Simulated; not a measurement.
# MgH2 (Pbcn): V_Mg, q = +1, part 2 of 2

Wanted: the geometry of V_Mg at charge +1 in MgH2 (Pbcn), and the states that it brings. We take a cell of 72 host atoms with 1 Mg taken out.

Plane-wave PAW DFT, PBEsol; relaxation and single points of a defect supercell at fixed charge in a uniform background.

So far: Set-up; Geometry, PBEsol.

## Step 2: Geometry, PBEsol (continued)

Level of this step: plane-wave PAW DFT, PBEsol; relaxation of all atoms of a defect supercell at fixed charge in a uniform background.

Relaxation path (22 of 29):

```csv
step,energy less that of the first step (eV),largest force component (eV/Å)
1,0.0000,0.4093
2,-0.5203,0.2117
4,-0.6977,0.1182
5,-0.7573,0.1459
6,-0.8336,0.2094
8,-1.2492,0.8653
9,-1.1812,3.2048
10,-1.4265,0.4041
12,-1.5997,0.1396
13,-1.6908,0.2955
14,-1.8862,0.7139
16,-2.4000,0.3722
17,-2.5842,0.5821
18,-2.8088,0.6119
20,-2.8978,0.2312
21,-2.9318,0.1360
22,-2.9506,0.0550
24,-2.9541,0.1153
25,-2.9558,0.0341
26,-2.9590,0.0212
28,-2.9598,0.0073
29,-2.9598,0.0073
```

Relaxation steps 9, 19 were tried and not accepted.

The atoms that moved most (Å, from the sites as typed, ahead of the random displacement, the mean shift of all atoms taken out):

```csv
atom,dx,dy,dz,length
H70,1.405,0.849,-0.316,1.672
H58,-0.147,1.007,0.133,1.027
H49,0.036,0.504,-0.798,0.945
H26,0.206,-0.356,0.844,0.939
H64,-0.078,-0.865,0.263,0.908
H68,-0.378,-0.103,0.125,0.411
H35,0.158,0.051,0.154,0.227
H21,-0.117,-0.136,0.089,0.200
```

The largest force component ends at 0.0073 eV/Å, within the tolerance of 0.02 eV/Å. The energy fell by 2.96 eV, counted from the randomly displaced start.

The atoms nearest to the centre after the run:

```csv
atom,distance (Å)
H70,1.437
H64,1.445
H58,1.451
H49,1.457
H26,1.619
H68,1.684
H21,2.901
H52,3.038
Mg38,3.039
```

Among the atoms that came to bonding distance: H68–H70 0.82 Å (from 2.83); H58–H64 0.84 Å (from 2.70); H26–H49 0.87 Å (from 2.70).

## Step 3: Single point

The relaxed structure is kept and the sampling changed to a 2×2×2 shifted mesh. This run also reports how far each state near the gap is spread, and the spin density at the nuclei.

The sampling is now a 2×2×2 shifted mesh.

Contents of qp1_M3.point/input.yaml:

```yaml
crystal:
  checkpoint: "../qp1_M3.relax.run"
  host: checkpoint
total_charge: 1
basis:
  ecutwfc: 420
  xc_grid: 2
hamiltonian:
  xc: pbesol
kpoints:
  mp_grid: { grid: [2, 2, 2], shift: [0.5, 0.5, 0.5] }
magnetization:
  spin_polarized: true
  initial_magnetization: 3
  spin_locking: { lock_magnetization: hard }
scf:
  occupations: { method: fermi_dirac, width: 0.01 }
  max_iter: 60
output:
  forces: true
  eigenvalues: true
  charged_corrections:
    epsilon: [4.23, 4.33, 4.34]
    static_epsilon: [11.82, 11.4, 11.83]
    defect_position: [0.556157, 0.612315, 0.625]
  eigenstates: { localisation: true }
  populations: true
  efg: {}
checkpoint:
  read: "../qp1_M3.relax.run"
  write: "../qp1_M3.point.run"
  compress: false
  write_wavefunctions: false
  write_every: 100000
```

Started as:

```console
$ dft run input.yaml --threads 4 --pin off --max-ram 6594MiB --backend cpu --events-out ev --progress --plain --runs-dir out
```

Numbers of over 12 decimals in the logs are rounded to 6 here.

Log:

```text
[...]
crystal.checkpoint: the structure is that of <dir>, a `relax` run, at its step 29: its result, under pbesol at a charge of 1 e; 71 atoms read, 0 with a starting moment; crystal.structure_sha256 for this input is
[...]
Crystal: 71 atoms, lattice volume = 709.006 Å³
Basis set: ecut = 420 eV, 13899 PW (Γ), exchange–correlation on 144×96×144 points (8 copies of the dense FFT grid, shifted against one another)
Bands: 211, of which v1, the nominal top of the filled ones, is band 139 counted from 1 (138 counted from 0)
Symmetry: 1 space group operations
[...]
k-points: 4 of 8 (time reversal used)
[...]
Starting moments: Σ|m| = 3 μB on 71 of 71 sites; this step starts from the density that it was given
[...]
SCF iter   7: F=-44739.492852 eV  HF=-44739.492852 eV  |F-HF|=4.22e-10  |Δ(HF+E_count)|=   3.56e-8  Δρ=1.83e-7 (↑1.72e-7 ↓1.83e-7)  dr2=1.02e-9  dr2_m=5.72e-11  M=3.000 μB ∫|m|=3.033 μB  ethr=1.22e-11  ⟨swp⟩=3.0  Hψ=3699  notcnv=0
SCF 1 converged in 7 iterations: F = -44739.492852 eV  dr2 = 1.02e-9
[...]
SCF converged after 7 iterations
Stability checked in part: among states of this total moment the steps that led to this state did not find it unstable. No probe was made; neither looks for a lower state of another moment (fixed_total_moment; see scf.lower_state_search)
Magnetization: 3.0000 μB (140.0000 up, 137.0000 down)
Absolute magnetization: 3.0329 μB (∫|ρ↑−ρ↓|, with the PAW one-centre terms)
[...]
Per-site moments (μB) at R_I (Å): [(0.000734175, 0.785931), (0.023566, 0.772759), (0.00111352, 0.787624), [... 68 left out ...]
Free energy (F): -44739.492852 eV
[...]
Internal energy: -44739.492852 eV  (E = F + TS)
E sigma→0 (E₀):  -44739.492852 eV
Fermi energy:    4.661949 (↑ 5.194772, ↓ 3.223964) eV
[...]
--- Forces (eV/Å), atoms counted from 1 ---
  atom   1  Mg    -0.01707863    -0.01776675     0.00326854
  atom   2  Mg    -0.04630050     0.05840255    -0.01747810
  [... 18 atoms left out ...]
  atom  21  H     -0.01675600     0.02277281    -0.03607514
  [... 4 atoms left out ...]
  atom  26  H     -0.05108891    -0.01696424     0.02417008
  [... 11 atoms left out ...]
  atom  38  Mg    -0.00551237    -0.02820842     0.05878950
  [... 10 atoms left out ...]
  atom  49  H      0.06512977    -0.04286861    -0.07994920
  [... 2 atoms left out ...]
  atom  52  H      0.00887608    -0.00032124     0.00376777
  [... 5 atoms left out ...]
  atom  58  H     -0.02585152     0.03150059     0.01545747
  [... 5 atoms left out ...]
  atom  64  H      0.02330755     0.01114159    -0.01091446
  [... 3 atoms left out ...]
  atom  68  H     -0.00083016    -0.11492041     0.01805382
  [... 1 atom left out ...]
  atom  70  H     -0.06740579     0.14306227     0.01037791
  [... 1 atom left out ...]
  max |Σ_I F_I| component: 1.90e-5 eV/Å
--- PAW observables at the nuclei: V_zz in 10²¹ V/m², potentials from the cell's mean, atoms counted from 1 ---
  [... 2 lines on atoms farther from the defect left out ...]
  atom   2  Mg V_zz =    +0.863810   η = 0.5074   by run symmetry: allowed
            electrostatic potential = -1096.758770 V   contact ρ = 7763.911860 e/Å³   contact ρ_s (e/Å³): all electrons +1.990327, valence +1.966982
  [... 36 lines on atoms farther from the defect left out ...]
  atom  21  H  V_zz =    -0.445161   η = 0.5834   by run symmetry: allowed
[...]
atom  26  H  V_zz =    +1.498402   η = 0.0505   by run symmetry: allowed
[...]
atom  38  Mg V_zz =    -0.903564   η = 0.9511   by run symmetry: allowed
[...]
atom  49  H  V_zz =    +1.407703   η = 0.2763   by run symmetry: allowed
[...]
atom  52  H  V_zz =    -0.509519   η = 0.6895   by run symmetry: allowed
[...]
atom  58  H  V_zz =    +1.746616   η = 0.0222   by run symmetry: allowed
[...]
atom  64  H  V_zz =    +1.871847   η = 0.1127   by run symmetry: allowed
[...]
atom  68  H  V_zz =    +2.120862   η = 0.1250   by run symmetry: allowed
[...]
atom  70  H  V_zz =    +1.899208   η = 0.0748   by run symmetry: allowed
[...]
F Makov-Payne    = n/a  (the rows are of the electrons' constant alone; dft place-levels tells what screens the charge)
[...]
--- Band table (eV; the first three rows and the last of 8) ---
[...]
[... further k-points left out ...]
--- Löwdin populations: 71 sites ---
  site symbol       q [e]    m [muB]
     0     Mg      8.5674     0.0029
     1     Mg      8.7125     0.2009
  [... 18 atoms left out ...]
    20      H      1.6455     0.0048
  [... 4 atoms left out ...]
    25      H      1.1593     0.2013
  [... 11 atoms left out ...]
    37     Mg      8.7357     0.2185
  [... 10 atoms left out ...]
    48      H      1.1589     0.1549
  [... 2 atoms left out ...]
    51      H      1.6506     0.0082
  [... 5 atoms left out ...]
    57      H      1.1099     0.1308
  [... 5 atoms left out ...]
    63      H      1.1512     0.1510
  [... 3 atoms left out ...]
    67      H      1.1318     0.1016
  [... 1 atom left out ...]
    69      H      1.0572     0.0982
  [... 1 atom left out ...]
  spilling = 0.009413 (of n_electrons = 277.000000)
```

Run time: 76 s. Hardware: 4 threads of Arm Neoverse V2, shared host; peak memory 3.1 GiB.

Under PBEsol at a 2×2×2 shifted mesh the largest force component on this structure is 0.14 eV/Å, so it isn't at rest in these settings.

States next to the filling edge at the first k-point, on the run's own zero (eigenstates.tsv). The participation number counts the atoms that a state is spread over, of 71; bands count from 0.

```csv
spin,band,energy (eV),occupation,participation,largest share on,share
down,131,1.525,1.00,30.5,H27,0.10
down,132,1.606,1.00,34.9,H62,0.07
down,133,1.629,1.00,32.5,H21,0.07
down,134,1.717,1.00,32.6,H48,0.06
down,135,1.740,1.00,39.6,H56,0.05
down,136,1.890,1.00,29.7,H29,0.06
down,137,4.600,0.00,21.1,H49,0.11
down,138,5.089,0.00,17.2,H58,0.14
down,139,5.588,0.00,30.8,H70,0.10
down,140,5.928,0.00,61.8,Mg38,0.04
down,141,6.103,0.00,60.2,Mg46,0.04
up,134,1.686,1.00,33.0,H34,0.07
up,135,1.700,1.00,35.5,H54,0.07
up,136,1.861,1.00,29.9,H29,0.06
up,137,3.640,1.00,17.3,H49,0.13
up,138,4.170,1.00,13.7,H58,0.17
up,139,4.768,1.00,21.5,H70,0.11
up,140,5.659,0.00,56.2,Mg46,0.04
up,141,5.782,0.00,52.6,H64,0.04
up,142,5.984,0.00,63.2,Mg38,0.03
up,143,6.142,0.00,61.9,H21,0.03
up,144,6.354,0.00,56.8,Mg12,0.04
```

Under PBEsol at the first k-point of a 2×2×2 shifted mesh, the highest filled state is spin up, spread over 22 of 71 atoms, and the lowest empty one, 0.17 eV below it, is spin down, spread over 21 of 71 atoms.

Löwdin populations of the atoms near the centre, and their excess over far atoms of the same element, which can also hold differences between inequivalent host sites (the log counts sites from 0):

```csv
atom,distance from the centre (Å),electrons,excess
H70,1.44,1.057,-0.609
H64,1.45,1.151,-0.515
H58,1.45,1.110,-0.556
H49,1.46,1.159,-0.507
H26,1.62,1.159,-0.507
H68,1.68,1.132,-0.534
H21,2.90,1.645,-0.021
H52,3.04,1.651,-0.015
```

The atoms' spheres hold 0.44 of the 3 μB, none over 0.03 μB.

Contact couplings A = (2/3) μ0 ge μB gN μN ρs / (2S h), for each element's most abundant magnetic isotope:

```csv
atom,isotope,distance from the centre (Å),contact spin density (e/Å³),A (MHz)
H26,1H,1.62,0.210,46.5
H64,1H,1.45,0.159,35.0
H49,1H,1.46,0.142,31.4
H68,1H,1.68,0.128,28.2
Mg2,25Mg,3.18,1.99,-26.9
Mg38,25Mg,3.04,1.75,-23.7
Mg46,25Mg,3.43,1.61,-21.8
Mg41,25Mg,3.50,1.52,-20.6
H51,1H,3.62,0.0818,18.1
H58,1H,1.45,0.0590,13.0
```

From the caveats of place-levels on the PBEsol run of this state at a 2×2×2 shifted mesh, each cut to its opening words:

- charge +1 (3 μB): how wide its charge is, is not read beside other atoms or cores, and a band state would take no correction
- charge +1 (3 μB): its sublattices stand up to 0.0693 Å off the host's, which by the two runs' forces adds about +0.01 eV to its energy against the host's, and moves the band [...]
- charge +1 (3 μB): its moments are held at its close (magnetization.spin_locking), by a field of 0.106 eV a Bohr magneton, and its energy and levels are of the state that this [...]

## Step 4: Results

| Property | Result |
| --- | --- |
| charge | +1 |
| total moment | 3.00 μB, locked in the input |
| energy over the lowest state of this charge, uncorrected | 2.39 eV |
| energy gained in the first finished relaxation of this state as set up | 2.96 eV, from the randomly displaced start |
| largest displacement from the ideal sites | 1.67 Å |
| atoms nearest to the centre | H 1.44, H 1.45, H 1.45, H 1.46, H 1.62, H 1.68 Å |
| correction by place-levels, image charge and alignment (PBEsol) | -0.10 eV |
| highest filled state at the first k-point | spin up, spread over 22 of 71 atoms |
| lowest empty state at the first k-point | 0.17 eV below it, spin down, spread over 21 of 71 atoms |
| largest contact hyperfine coupling | 46 MHz (1H, H26) |

In words: At charge +1 the cell relaxes by 2.96 eV from its start (a figure that depends in part on that start) in its first finished relaxation; after the last one (PBEsol) atoms stand up to 1.67 Å from the ideal sites; at the first k-point the highest filled state is spread over 22 of 71 atoms and the lowest empty one lies 0.17 eV below it. place-levels (PBEsol) holds charge +1 at 1 μB (lowest) and 3 μB (2.39 eV over the lowest), and puts (+1/0) at 0.98 eV above the valence top, with a gap of 3.39 eV. Another run of this charge, with another spin or start, lies 2.39 eV lower under PBEsol at a 2×2×2 shifted mesh, so this is not the ground state. The energy fell by 2.960 eV from the randomly displaced start; against the sites as typed, H70 ends farthest off, by 1.67 Å, once the mean shift is taken out. What this leaves open: the images are only 7.0 Å apart; PBEsol makes the gap too small and tends to spread out bound carriers; force components of up to 0.14 eV/Å remain in a run at the final settings.

[Logs are printed without paths, hosts, clocks, repeated set-up lines and the standing remarks that a program may print on its own settings, such as how far it seeks lower states.]

[Hosts, paths, dates, database ids (printed as entryN), source tags and the programs' standing remarks are cut or masked in the printed files.]

[A defect's name tells the site on which it was built; relaxed atoms can leave that site.]

[For some hosts the program warned that the k-mesh of the response run may be too coarse for force constants and the static dielectric constant; such warnings are not shown here.]
